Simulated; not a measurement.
# La_B in BP (F-43m), charge −1, part 2 of 2

How does the lattice of BP (F-43m) respond to La_B at charge −1, and which states lie at the filling edge? The model is a cell of 54 host atoms with 1 B taken out and 1 La put in.

Plane-wave PAW DFT, r2SCAN; relaxation and single points of a defect supercell at fixed charge in a uniform background.

So far. Step 2 (Relaxation, r2SCAN): Among the atoms that came to bonding distance: P40–P4 2.47 Å (from 3.21); P22–P4 2.46 Å (from 3.21).

### 3. Single point on the relaxed structure

Level of this step: plane-wave PAW DFT, r2SCAN; single point of a charged defect supercell on the structure relaxed with r2SCAN; PAW set soft_1.

This run also reports how far each state near the gap is spread, and the spin density at the nuclei.

File qm1_M1.point/input.yaml:

```yaml
crystal:
  checkpoint: "../qm1_M1.relax.run"
  host: checkpoint
total_charge: -1
basis:
  ecutwfc: 500
  xc_grid: 2
hamiltonian:
  xc: r2scan
  pseudopotentials: { kind: paw, paw: { folder: soft_1 } }
kpoints:
  mp_grid: { grid: [2, 2, 2], shift: [0.5, 0.5, 0.5] }
magnetization:
  spin_polarized: true
  initial_magnetization: 1
  spin_locking: { lock_magnetization: hard }
scf:
  occupations: { method: fixed }
  max_iter: 60
output:
  forces: true
  eigenvalues: true
  charged_corrections:
    epsilon: 9.31
    static_epsilon: 9.42
    defect_position: [0.666667, 0.333333, 0.666667]
  eigenstates: { localisation: true }
  populations: true
  efg: {}
checkpoint:
  read: "../qm1_M1.relax.run"
  write: "../qm1_M1.point.run"
  compress: false
  write_wavefunctions: false
  write_every: 100000
```

The run is started by

```console
$ dft run input.yaml --threads 4 --pin off --max-ram 7536MiB --backend cpu --events-out ev --progress --plain --runs-dir out
```

Numbers of over 12 decimals in the logs are rounded to 6 here.

The program printed:

```text
[...]
crystal.checkpoint: the structure is that of <dir>, a `relax` run, at its step 14: its result, under r2scan at a charge of -1 e; 54 atoms read, 0 with a starting moment; crystal.structure_sha256 for this input is
La: projections on atomic orbitals take those of the free atom [Kr 4d10] 4f0 5s2 5p6 5d1 6s2, of charge +0.00 (hamiltonian.pseudopotentials.projection_atoms); the dataset's partial waves leave at most 1.9e-5 of an orbital's norm unspanned inside its sphere
La: output.efg is read without spin–orbit coupling, which moves field gradients at and beside such atoms by some per cent and up to a factor of two; PAW files take it under magnetization.noncollinear and magnetization.spin_orbit
[...]
Crystal: 54 atoms, lattice volume = 630.129 Å³
Basis set: ecut = 500 eV, 16049 PW (Γ), exchange–correlation on 144×144×144 points (8 copies of the dense FFT grid, shifted against one another)
Bands: 167, of which v1, the nominal top of the filled ones, is band 113 counted from 1 (112 counted from 0)
Symmetry: 1 space group operations
[...]
k-points: 4 of 8 (time reversal used)
[...]
Stability of the state it starts from, as read at its close in the collinear treatment: not read, because the mixer in use, unlike msr1, does not test its closes by its own steps (another_mixer); its run was given moments
Starting moments: Σ|m| = 1 μB on 54 of 54 sites; this step starts from the density that it was given
[...]
SCF iter   1: F=—  HF=-30840.444011 eV  |F-HF|=—  |Δ(HF+E_count)|=         —  Δρ=6.73e-7 (↑6.73e-7 ↓6.63e-7)  dr2=6.48e-9  dr2_τ=7.25e-11  dr2_m=9.77e-12  M=1.000 μB ∫|m|=1.032 μB  β_m=1.20  ethr=9.13e-12  ⟨swp⟩=3.5  Hψ=3162  notcnv=0
[...]
SCF iter   2: F=-30840.444011 eV  HF=-30840.444011 eV  |F-HF|=2.32e-9  |Δ(HF+E_count)|=   1.92e-9  Δρ=5.03e-7 (↑5.03e-7 ↓5.02e-7)  dr2=3.61e-9  dr2_τ=4.09e-11  dr2_m=9.75e-13  M=1.000 μB ∫|m|=1.032 μB  ethr=2.88e-12  ⟨swp⟩=2.0  Hψ=2268  notcnv=0
SCF 1 converged in 2 iterations: F = -30840.444011 eV  dr2 = 3.61e-9
[...]
this state was not tested for a lower state beside it, because the mixer in use, unlike msr1, does not test its closes by its own steps (another_mixer; see scf.mixing.algorithm and scf.lower_state_search)
SCF converged after 2 iterations
Magnetization: 1.0000 μB (113.0000 up, 112.0000 down)
Absolute magnetization: 1.0348 μB (∫|ρ↑−ρ↓|, with the PAW one-centre terms)
[...]
Per-site moments (μB) at R_I (Å): [(0.00334205, 0.809123), (0.00310245, 0.790368), (0.00373789, 0.809035), [... 51 left out ...]
Free energy (F): -30840.444011 eV
[...]
Internal energy: -30840.444011 eV  (E = F + TS)
E sigma→0 (E₀):  -30840.444011 eV
Fermi energy:    11.436651 (↑ 11.597836, ↓ 10.531756) eV
[...]
--- Forces (eV/Å), atoms counted from 1 ---
  atom   1  B      0.00369834     0.00587465     0.00537349
  atom   2  P     -0.00811264    -0.00397935     0.00018510
  [... 8 atoms left out ...]
  atom  11  B      0.00062218     0.00081795    -0.00332630
  [... 10 atoms left out ...]
  atom  22  P      0.00403620     0.00632702     0.00418971
  [... 1 atom left out ...]
  atom  24  P      0.00125885     0.00181783     0.00264423
  [... 3 atoms left out ...]
  atom  28  P      0.00020268    -0.00122931     0.00139077
  atom  29  B      0.00042253     0.00010185    -0.00343530
  [... 5 atoms left out ...]
  atom  35  B     -0.00210737     0.00823274    -0.00378624
  [... 1 atom left out ...]
  atom  37  B      0.00041867     0.01203572    -0.00618116
  [... 2 atoms left out ...]
  atom  40  P     -0.00460804     0.00649120    -0.00040459
  [... 6 atoms left out ...]
  atom  47  La     0.00102584    -0.01747536    -0.00372313
  [... 3 atoms left out ...]
  atom  51  B      0.00173140     0.00807890    -0.00549862
  [... 3 atoms left out ...]
  max |Σ_I F_I| component: 5.79e-3 eV/Å
--- PAW observables at the nuclei: V_zz in 10²¹ V/m², potentials from the cell's mean, atoms counted from 1 ---
  [... 20 lines on atoms farther from the defect left out ...]
  atom  11  B  V_zz =    +0.398560   η = 0.3796   by run symmetry: allowed
            electrostatic potential = -326.989520 V   contact ρ = 485.270392 e/Å³   contact ρ_s (e/Å³): all electrons +0.021305, valence +0.022065
  [... 20 lines on atoms farther from the defect left out ...]
  atom  22  P  V_zz =    -9.992086   η = 0.2388   by run symmetry: allowed
[...]
atom  24  P  V_zz =    -8.101248   η = 0.2209   by run symmetry: allowed
[...]
atom  28  P  V_zz =    -8.092722   η = 0.2175   by run symmetry: allowed
[...]
atom  29  B  V_zz =    +0.363277   η = 0.5053   by run symmetry: allowed
[...]
atom  35  B  V_zz =    -0.343055   η = 0.3083   by run symmetry: allowed
[...]
atom  37  B  V_zz =    +0.203099   η = 0.7960   by run symmetry: allowed
[...]
atom  40  P  V_zz =   -10.021694   η = 0.2492   by run symmetry: allowed
[...]
atom  47  La V_zz =    -7.405003   η = 0.0918   by run symmetry: allowed
[...]
atom  51  B  V_zz =    +0.203053   η = 0.7875   by run symmetry: allowed
[...]
--- Charged-cell corrections in eV (Makov–Payne, q = -1.000 e, ε = 9.310 of the electrons, 9.420 with the ions) ---
[...]
E_corr1          = +0.260537  (monopole, q²α_M/2εL)
  F Makov-Payne    = n/a  (the rows are of the electrons' constant alone; dft place-levels tells what screens the charge)
[...]
--- Band table (eV; the first three rows and the last of 8) ---
[...]
[... further k-points left out ...]
--- Löwdin populations: 54 sites ---
  site symbol       q [e]    m [muB]
     0      B      3.6552     0.0108
     1      P      4.2433     0.0069
  [... 8 atoms left out ...]
    10      B      3.7094     0.0103
  [... 10 atoms left out ...]
    21      P      4.4772     0.0269
  [... 1 atom left out ...]
    23      P      4.5412     0.0061
  [... 3 atoms left out ...]
    27      P      4.5426     0.0064
    28      B      3.7163     0.0279
  [... 5 atoms left out ...]
    34      B      3.6888     0.0091
  [... 1 atom left out ...]
    36      B      3.6609     0.0118
  [... 2 atoms left out ...]
    39      P      4.4973     0.0172
  [... 6 atoms left out ...]
    46     La     10.9542     0.1835
  [... 3 atoms left out ...]
    50      B      3.6613     0.0118
  [... 3 atoms left out ...]
  spilling = 0.009528 (of n_electrons = 225.000000)
```

Elapsed: 98 s, on 4 threads of Arm Neoverse N1, shared host; peak memory 3.1 GiB; 6.3 min of CPU time.

From eigenstates.tsv, first k-point; energies on the run's zero. The participation number counts the atoms that a state is spread over, of 54; bands count from 0.

| spin | band | energy (eV) | occupation | participation | largest share on | share |
| --- | --- | --- | --- | --- | --- | --- |
| down | 106 | 8.654 | 1.00 | 45.1 | P22 | 0.05 |
| down | 107 | 9.012 | 1.00 | 38.3 | P28 | 0.07 |
| down | 108 | 9.162 | 1.00 | 38.8 | P40 | 0.09 |
| down | 109 | 9.721 | 1.00 | 21.5 | P22 | 0.16 |
| down | 110 | 9.891 | 1.00 | 19.0 | P24 | 0.12 |
| down | 111 | 10.026 | 1.00 | 20.9 | P40 | 0.15 |
| down | 112 | 11.334 | 0.00 | 26.2 | La47 | 0.14 |
| down | 113 | 11.573 | 0.00 | 40.8 | La47 | 0.07 |
| down | 114 | 11.591 | 0.00 | 50.4 | P22 | 0.03 |
| down | 115 | 11.819 | 0.00 | 46.8 | La47 | 0.05 |
| down | 116 | 11.827 | 0.00 | 46.9 | P48 | 0.03 |
| up | 107 | 8.995 | 1.00 | 37.9 | P28 | 0.07 |
| up | 108 | 9.136 | 1.00 | 38.2 | P40 | 0.09 |
| up | 109 | 9.684 | 1.00 | 22.1 | P22 | 0.15 |
| up | 110 | 9.870 | 1.00 | 19.5 | P24 | 0.12 |
| up | 111 | 9.988 | 1.00 | 21.2 | P40 | 0.14 |
| up | 112 | 11.187 | 1.00 | 22.4 | La47 | 0.16 |
| up | 113 | 11.507 | 0.00 | 37.6 | La47 | 0.08 |
| up | 114 | 11.554 | 0.00 | 49.6 | P22 | 0.04 |
| up | 115 | 11.753 | 0.00 | 47.7 | La47 | 0.05 |
| up | 116 | 11.790 | 0.00 | 47.0 | P48 | 0.03 |
| up | 117 | 11.957 | 0.00 | 45.5 | La47 | 0.05 |

Löwdin populations of the atoms near the centre, and their excess over far atoms of the same element, which can also hold differences between inequivalent host sites (the log counts sites from 0):

| atom | distance from the centre (Å) | electrons | excess |
| --- | --- | --- | --- |
| La47 | 0.76 | 10.954 | - |
| P28 | 2.13 | 4.543 | 0.263 |
| P24 | 2.14 | 4.541 | 0.261 |
| P40 | 2.87 | 4.497 | 0.217 |
| P22 | 2.92 | 4.477 | 0.197 |
| B51 | 3.20 | 3.661 | 0.010 |
| B37 | 3.21 | 3.661 | 0.010 |
| B29 | 3.24 | 3.716 | 0.065 |

The largest moments in the atoms' spheres: La47 0.05, B41 0.02, B45 0.02, P22 0.01, B5 0.01, B9 0.01 μB.

Contact couplings A = (2/3) μ0 ge μB gN μN ρs / (2S h), for each element's most abundant magnetic isotope:

| atom | isotope | distance from the centre (Å) | contact spin density (e/Å³) | A (MHz) |
| --- | --- | --- | --- | --- |
| P40 | 31P | 2.87 | 0.435 | 116.8 |
| P22 | 31P | 2.92 | 0.392 | 105.2 |
| P48 | 31P | 5.87 | 0.348 | 93.4 |
| P4 | 31P | 4.93 | 0.334 | 89.6 |
| P36 | 31P | 3.75 | 0.318 | 85.3 |
| P26 | 31P | 3.74 | 0.317 | 85.2 |
| P20 | 31P | 4.92 | 0.233 | 62.6 |
| P34 | 31P | 4.91 | 0.232 | 62.2 |
| P54 | 31P | 3.75 | 0.229 | 61.4 |
| P2 | 31P | 4.92 | 0.228 | 61.2 |

From the caveats of place-levels on the r2SCAN run of this state at a 2×2×2 shifted mesh, each cut to its opening words:

- charge −1 (1 μB): it parts from the run at its places by a charge that spreads by about 2.3 Å along one vector (1.4 Å or more is wide), by its potential at epsilon 9.31, taken [...]
- charge −1 (1 μB): a band-filling correction moves a carrier to the host's band edge, which changes its energy by -0.337 eV
- charge −1 (1 μB): its alignment with the host at atomic sites is doubtful: the mean over the far sites moves by +0.0581 eV from their farther parts to their nearer, more than [...]
- charge −1 (1 μB): filled levels lie above empty ones at the fixed electron count
- charge −1 (1 μB): flagged: stability check not made

### 4. Outcome

| Item | Value |
| --- | --- |
| charge | −1 |
| total moment | 1.00 μB, locked in the input |
| energy gained in the first finished relaxation of this state as set up | 20.41 eV, from the randomly displaced start |
| largest displacement from the ideal sites | 0.95 Å |
| neighbours of La47 | P 2.54, P 2.56, P 2.66, P 2.66, B 2.78, B 2.79, B 2.81, B 2.81 Å |
| move of La47 off its site | 0.76 Å |
| states at the filling edge | highest filled above lowest empty |

**Reading.** At charge −1 the cell relaxes by 20.41 eV from its start (a figure that depends in part on that start) in its first finished relaxation; after the last one (r2SCAN) atoms stand up to 0.95 Å from the ideal sites. place-levels (r2SCAN) holds charge −1 at 1 μB, and puts (0/−1) at 1.46 eV (with band filling) above the valence top, with a gap of 1.41 eV. The energy fell by 20.410 eV from the randomly displaced start; against the sites as typed, P22 ends farthest off, by 0.95 Å, once the mean shift is taken out. La47 ends 0.76 Å from where it was put, so the defect's name tells the start alone. Against a neutral run at the same places, place-levels reads the difference in charge as wide (2.30 Å where it is widest against the cell, wide from 1.36 Å); the carrier so read can be that of either run. Under r2SCAN at a 2×2×2 shifted mesh, the highest filled level lies above the lowest empty one, over k-points or spin channels, which fixed occupations don't describe. Under r2SCAN at a 2×2×2 shifted mesh, the place-levels run that reads this state adds a band-filling term of -0.34 eV, which it does where it finds carriers beyond a band edge of the host. Under r2SCAN the spin or a carrier reads as spread out; as far as it is, those hyperfine couplings shrink as the cell grows and aren't those of a centre alone. Keep in mind: r2SCAN makes the gap too small and tends to spread out bound carriers; spin–orbit coupling, which can matter with heavy atoms, is left out.

[Logs are printed without paths, hosts, clocks, repeated set-up lines and the standing remarks that a program may print on its own settings, such as how far it seeks lower states.]

[Hosts, paths, dates, database ids (printed as entryN), source tags and the programs' standing remarks are cut or masked in the printed files.]

[A defect's name tells the site on which it was built; relaxed atoms can leave that site.]

[For some hosts the program warned that the k-mesh of the response run may be too coarse for force constants and the static dielectric constant; such warnings are not shown here.]
